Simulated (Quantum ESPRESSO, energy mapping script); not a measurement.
## FeH2O2 monolayer: J from the energies of magnetic orders

Aim: the exchange couplings of FeH2O2 monolayer from the energies of a few collinear orders, and the ordering temperature that they give.

Program: Quantum ESPRESSO 7.5. Level of theory: PBE with U = 2.25 eV on Fe d, ortho-atomic projectors; plane waves, U on orthogonalised atomic orbitals unless named otherwise, collinear spin, no spin–orbit coupling. Results are calculated unless marked as measured.

## 1. The structure

The cell holds 5 atoms: 1 Fe, 2 O and 2 H. Its edges and angles: a = 3.302 Å, b = 3.311 Å, c = 18.953 Å, α = 90.0°, β = 90.0°, γ = 119.9°. It derives from FeH2O2. one layer cut from the bulk crystal, unrelaxed, 15 A of vacuum. Vacuum lies along c.

The cell comes from a database of computed structures, and need not be the one that the compound takes in experiment.

A Hubbard U penalises fractional filling of the shell. It raises the cost of virtual hops to the neighbours, so couplings that rest on such hops usually weaken. These runs use Quantum ESPRESSO.

## 2. A first run with parallel moments

One run in the crystal's own cell, under PBE with U = 3.38 eV on Fe d, ortho-atomic projectors, Quantum ESPRESSO with GBRV potentials, shows which elements keep a moment. Transition or f elements with 0.3 μB or more enter the spin model; moments induced on other atoms do not.

pw.in

```
&control
  calculation = 'scf'
  prefix = 'pw'
  outdir = './tmp/'
  pseudo_dir = './pseudo/'
  verbosity = 'low'
/
&system
  ibrav = 0
  nat = 5
  ntyp = 3
  ecutwfc = 45
  ecutrho = 360
  nbnd = 26
  occupations = 'smearing'
  smearing = 'fd'
  degauss = 0.00367493
  nspin = 2
  starting_magnetization(1) = 0.2500
/
&electrons
  conv_thr = 1.2e-08
  electron_maxstep = 120
  mixing_beta = 0.3
  mixing_mode = 'plain'
/
ATOMIC_SPECIES
  Fe 55.8450 Fe.upf
  O 15.9990 O.upf
  H 1.0080 H.upf
CELL_PARAMETERS angstrom
  3.30172000 0.00000000 0.00000000
  -1.65086000 2.86958800 0.00000000
  0.00000000 0.00000000 18.95250500
ATOMIC_POSITIONS crystal
  Fe 0.03115800 0.00000000 0.50000000
  O 0.36410550 0.65100100 0.44521200
  O 0.71310450 0.34899900 0.55478800
  H 0.79890100 0.34735500 0.60427400
  H 0.45154600 0.65264500 0.39572600
K_POINTS automatic
  8 8 1 0 0 0
HUBBARD {ortho-atomic}
U Fe-3d 3.38
```

Run with:

```sh
$ OMP_NUM_THREADS=1 mpirun -n 4 pw.x -nk 4 -in pw.in > pw.out
```

The program printed:

```text
Program PWSCF v.7.5 starts
[...]
unit-cell volume          =    1211.7778 (a.u.)^3
     number of atoms/cell      =            5
[...]
number of electrons       =        30.00
     number of Kohn-Sham states=           26
     kinetic-energy cutoff     =      45.0000  Ry
     charge density cutoff     =     360.0000  Ry
     scf convergence threshold =      1.2E-08
[...]
Exchange-correlation=  SLA  PW   PBX  PBC
[...]
Hubbard projectors: ortho-atomic
     Hubbard parameters of DFT+U (Dudarev formulation) in eV:
[...]
atomic species   magnetization
[...]
2 Sym. Ops. (no inversion) found
[...]
number of k points=    21  Fermi-Dirac smearing, width (Ry)=  0.0037
[...]
Number of occupied Hubbard levels =    5.0000
     Atomic wfc used for Hubbard projectors are orthogonalized
[...]
iteration #  1     ecut=    45.00 Ry     beta= 0.30
[...]
Number of occupied Hubbard levels =    5.8590
[...]
total energy              =    -317.10626307 Ry
     estimated scf accuracy    <       0.44345402 Ry
     total magnetization       =     4.22 Bohr mag/cell
     absolute magnetization    =     4.22 Bohr mag/cell
     iteration #  2     ecut=    45.00 Ry     beta= 0.30
[...]
total energy              =    -317.18153905 Ry
     estimated scf accuracy    <       0.08880908 Ry
     total magnetization       =     4.00 Bohr mag/cell
     absolute magnetization    =     4.00 Bohr mag/cell
     iteration #  3     ecut=    45.00 Ry     beta= 0.30
[...]
total energy              =    -317.19254950 Ry
     estimated scf accuracy    <       0.03547811 Ry
     total magnetization       =     4.03 Bohr mag/cell
     absolute magnetization    =     4.03 Bohr mag/cell
[...]
total energy              =    -317.20170989 Ry
[...]
iteration # 23     ecut=    45.00 Ry     beta= 0.30
[...]
total energy              =    -317.20170979 Ry
     estimated scf accuracy    <       0.00000001 Ry
     total magnetization       =     4.03 Bohr mag/cell
     absolute magnetization    =     4.04 Bohr mag/cell
     iteration # 24     ecut=    45.00 Ry     beta= 0.30
[...]
Magnetic moment per site  (integrated on atomic sphere of radius R)
     atom   1 (R=0.267)  charge= 13.4568  magn=  3.5275
     atom   2 (R=0.123)  charge=  1.9839  magn=  0.0446
[...]
occupation matrix ns (before diag.):
[...]
SPIN  2
     eigenvalues:
[...]
eigenvectors (columns):
[...]
occupation matrix ns (before diag.):
[...]
-0.019  0.000  0.191  0.223  0.000
       0.000  0.187  0.000  0.000  0.197
     Number of occupied Hubbard levels =    6.1249
 ------ SPIN UP ------------
          k = 0.0000 0.0000 0.0000 (  6229 PWs)   bands (ev):
   -89.5504 -55.6642 -55.5918 -55.5035 -20.6734 -20.1249  -9.2673  -7.1728
    -6.5443  -6.2550  -4.6588  -4.4865  -4.4654  -3.2964  -3.2090  -1.5538
    -1.3446   0.4990   1.1243   1.9320   2.8343   3.1956   4.8220   5.1887
     6.4433   7.8988
          k = 0.0000 0.1438 0.0000 (  6211 PWs)   bands (ev):
[...]
6.7977   8.1008
          k = 0.0000 0.2876 0.0000 (  6176 PWs)   bands (ev):
[...]
7.6840   8.6110
[...]
k = 0.0000-0.5753 0.0000 (  6194 PWs)   bands (ev):
[...]
k = 0.3750-0.0719 0.0000 (  6169 PWs)   bands (ev):
[...]
k =-0.5000-0.2876 0.0000 (  6170 PWs)   bands (ev):
[...]
k =-0.5000-0.1438 0.0000 (  6174 PWs)   bands (ev):
[...]
k =-0.5000 0.0000 0.0000 (  6171 PWs)   bands (ev):
[...]
------ SPIN DOWN ----------
[...]
k = 0.0000-0.5753 0.0000 (  6194 PWs)   bands (ev):
[...]
k = 0.3750 0.3596 0.0000 (  6167 PWs)   bands (ev):
[...]
k = 0.3750 0.5034 0.0000 (  6168 PWs)   bands (ev):
[...]
k = 0.3750-0.0719 0.0000 (  6169 PWs)   bands (ev):
[...]
k =-0.5000-0.2876 0.0000 (  6170 PWs)   bands (ev):
[...]
k =-0.5000-0.1438 0.0000 (  6174 PWs)   bands (ev):
[...]
8.0010   8.3064
          k =-0.5000 0.0000 0.0000 (  6171 PWs)   bands (ev):
[...]
-5.0498  -4.5629  -4.5079  -3.8790   0.7057   0.9015   2.4976   3.1976
     3.2038   4.3381   4.3515   5.4681   6.1523   6.8701   7.7208   7.8533
     8.4371   8.4800
     the Fermi energy is     0.6385 ev
!    total energy              =    -317.20171027 Ry
     estimated scf accuracy    <          6.1E-09 Ry
     smearing contrib. (-TS)   =      -0.00145213 Ry
     internal energy E=F+TS    =    -317.20025814 Ry
     The total energy is F=E-TS. E is the sum of the following terms:
     one-electron contribution =   -1575.06500345 Ry
     hartree contribution      =     791.21752507 Ry
     xc contribution           =     -45.31336716 Ry
     ewald contribution        =     511.87272461 Ry
     Hubbard energy            =       0.08786279 Ry
     total magnetization       =     4.03 Bohr mag/cell
     absolute magnetization    =     4.04 Bohr mag/cell
     convergence has been achieved in  24 iterations
=------------------------------------------------------------------------------=
   JOB DONE.
=------------------------------------------------------------------------------=
```

The job ended after 73 s (4 MPI ranks of Arm Neoverse V2, shared host; peak memory 1.1 GiB; 4.9 min of CPU time).

Spin moment in the sphere by atom:

```tsv
atom	spin moment in the sphere (μB)
Fe1	3.53
O2	0.04
O3	0.04
H4	0.00
H5	0.00
```

The run ends ferromagnetic; Fe carries the moments.

## 3. Run 1 (parallel; cell A, 10 atoms)

Each cell gets its own parallel run on the same mesh, so that most of the mesh error cancels in the differences.

The potential files are GBRV's for PBE; pw.x takes the functional from them.

pw.in

```
&control
  calculation = 'scf'
  prefix = 'pw'
  outdir = './tmp/'
  pseudo_dir = './pseudo/'
  verbosity = 'low'
/
&system
  ibrav = 0
  nat = 10
  ntyp = 3
  ecutwfc = 45
  ecutrho = 360
  nbnd = 47
  occupations = 'smearing'
  smearing = 'fd'
  degauss = 0.00367493
  nspin = 2
  starting_magnetization(1) = 0.2500
/
&electrons
  conv_thr = 2.5e-08
  electron_maxstep = 120
  mixing_beta = 0.3
  mixing_mode = 'plain'
/
ATOMIC_SPECIES
  Fe 55.8450 Fe.upf
  O 15.9990 O.upf
  H 1.0080 H.upf
CELL_PARAMETERS angstrom
  3.30172000 0.00000000 0.00000000
  -3.30172000 5.73917600 0.00000000
  0.00000000 0.00000000 18.95250500
ATOMIC_POSITIONS crystal
  Fe 0.03115800 0.00000000 0.50000000
  Fe 0.03115800 0.50000000 0.50000000
  O 0.36410550 0.32550050 0.44521200
  O 0.36410550 0.82550050 0.44521200
  O 0.71310450 0.17449950 0.55478800
  O 0.71310450 0.67449950 0.55478800
  H 0.79890100 0.17367750 0.60427400
  H 0.79890100 0.67367750 0.60427400
  H 0.45154600 0.32632250 0.39572600
  H 0.45154600 0.82632250 0.39572600
K_POINTS automatic
  12 6 1 0 0 0
HUBBARD {ortho-atomic}
U Fe-3d 2.25
```

The program printed:

```text
[banner, memory and clock lines left out]
Program PWSCF v.7.5 starts
[...]
unit-cell volume          =    2423.5557 (a.u.)^3
     number of atoms/cell      =           10
[...]
number of electrons       =        60.00
     number of Kohn-Sham states=           47
     kinetic-energy cutoff     =      45.0000  Ry
     charge density cutoff     =     360.0000  Ry
     scf convergence threshold =      2.5E-08
[...]
Exchange-correlation=  SLA  PW   PBX  PBC
[...]
Hubbard projectors: ortho-atomic
     Hubbard parameters of DFT+U (Dudarev formulation) in eV:
[...]
atomic species   magnetization
[...]
2 Sym. Ops. (no inversion) found
[...]
number of k points=    25  Fermi-Dirac smearing, width (Ry)=  0.0037
[...]
Number of occupied Hubbard levels =   10.0000
     Atomic wfc used for Hubbard projectors are orthogonalized
[...]
iteration #  1     ecut=    45.00 Ry     beta= 0.30
[...]
Number of occupied Hubbard levels =   11.9886
[...]
total energy              =    -634.32500199 Ry
     estimated scf accuracy    <       0.81933817 Ry
     total magnetization       =     8.18 Bohr mag/cell
     absolute magnetization    =     8.18 Bohr mag/cell
     iteration #  2     ecut=    45.00 Ry     beta= 0.30
[...]
total energy              =    -634.43758191 Ry
     estimated scf accuracy    <       0.12104209 Ry
     total magnetization       =     8.00 Bohr mag/cell
     absolute magnetization    =     8.00 Bohr mag/cell
     iteration #  3     ecut=    45.00 Ry     beta= 0.30
[...]
total energy              =    -634.44596245 Ry
     estimated scf accuracy    <       0.04642316 Ry
     total magnetization       =     8.03 Bohr mag/cell
     absolute magnetization    =     8.04 Bohr mag/cell
     iteration #  4     ecut=    45.00 Ry     beta= 0.30
[...]
total energy              =    -634.44413400 Ry
     estimated scf accuracy    <       0.26765068 Ry
     total magnetization       =     8.13 Bohr mag/cell
     absolute magnetization    =     8.15 Bohr mag/cell
     iteration #  5     ecut=    45.00 Ry     beta= 0.30
[...]
total energy              =    -634.45664906 Ry
     estimated scf accuracy    <       0.04187090 Ry
     total magnetization       =     8.16 Bohr mag/cell
     absolute magnetization    =     8.17 Bohr mag/cell
     iteration #  6     ecut=    45.00 Ry     beta= 0.30
[...]
total energy              =    -634.45526634 Ry
     estimated scf accuracy    <       0.04846791 Ry
     total magnetization       =     8.07 Bohr mag/cell
     absolute magnetization    =     8.09 Bohr mag/cell
     iteration #  7     ecut=    45.00 Ry     beta= 0.30
[...]
total energy              =    -634.44909836 Ry
     estimated scf accuracy    <       0.06386683 Ry
     total magnetization       =     8.00 Bohr mag/cell
     absolute magnetization    =     8.01 Bohr mag/cell
     iteration #  8     ecut=    45.00 Ry     beta= 0.30
[...]
total energy              =    -634.45662565 Ry
     estimated scf accuracy    <       0.01967766 Ry
     total magnetization       =     8.02 Bohr mag/cell
     absolute magnetization    =     8.03 Bohr mag/cell
     iteration #  9     ecut=    45.00 Ry     beta= 0.30
[...]
total energy              =    -634.46149969 Ry
     estimated scf accuracy    <       0.01469494 Ry
     total magnetization       =     8.16 Bohr mag/cell
     absolute magnetization    =     8.17 Bohr mag/cell
     iteration # 10     ecut=    45.00 Ry     beta= 0.30
[...]
total energy              =    -634.46328237 Ry
     estimated scf accuracy    <       0.00270636 Ry
     total magnetization       =     8.09 Bohr mag/cell
     absolute magnetization    =     8.11 Bohr mag/cell
[...]
iteration # 29     ecut=    45.00 Ry     beta= 0.30
[...]
total energy              =    -634.46305609 Ry
     estimated scf accuracy    <       0.00000030 Ry
     total magnetization       =     8.08 Bohr mag/cell
     absolute magnetization    =     8.10 Bohr mag/cell
     iteration # 30     ecut=    45.00 Ry     beta= 0.30
[...]
total energy              =    -634.46305631 Ry
     estimated scf accuracy    <       0.00000059 Ry
     total magnetization       =     8.08 Bohr mag/cell
     absolute magnetization    =     8.10 Bohr mag/cell
     iteration # 31     ecut=    45.00 Ry     beta= 0.30
[...]
total energy              =    -634.46305629 Ry
     estimated scf accuracy    <       0.00000052 Ry
     total magnetization       =     8.08 Bohr mag/cell
     absolute magnetization    =     8.10 Bohr mag/cell
     iteration # 32     ecut=    45.00 Ry     beta= 0.30
[...]
total energy              =    -634.46304348 Ry
     estimated scf accuracy    <       0.00000072 Ry
     total magnetization       =     8.08 Bohr mag/cell
     absolute magnetization    =     8.10 Bohr mag/cell
     iteration # 33     ecut=    45.00 Ry     beta= 0.30
[...]
total energy              =    -634.46305542 Ry
[...]
!    total energy              =    -634.46305670 Ry
     estimated scf accuracy    <       0.00000001 Ry
[...]
one-electron contribution =   -3150.11095310 Ry
     hartree contribution      =    1582.38951480 Ry
     xc contribution           =     -90.60518683 Ry
     ewald contribution        =    1023.74544922 Ry
     Hubbard energy            =       0.12147888 Ry
     total magnetization       =     8.08 Bohr mag/cell
     absolute magnetization    =     8.10 Bohr mag/cell
     convergence has been achieved in  34 iterations
[...]
```

Elapsed: 7.3 min, on 4 MPI ranks; peak memory 2.4 GiB; 29 min of CPU time.

Spin moment in the sphere by atom:

```tsv
atom	spin moment in the sphere (μB)
Fe1	3.51
Fe2	3.51
O3	0.05
O4	0.05
O5	0.05
O6	0.05
H7	0.00
H8	0.00
H9	0.00
H10	0.00
```

The run ends ferromagnetic.

[end of part 1 of 2]

[Logs and program files are shortened in this print: banners, set-up blocks, solver, clock and traceback lines can be left out without a mark of their own.]

[Logs are printed without paths, hosts, clocks, repeated set-up lines and the standing remarks that a program may print on its own settings, such as how far it seeks lower states.]

[Hosts, paths, dates, database ids (printed as entryN), source tags and the programs' standing remarks are cut or masked in the printed files.]

[Where a cell is said to come from a database of computed structures, the database is the Materials Project.]
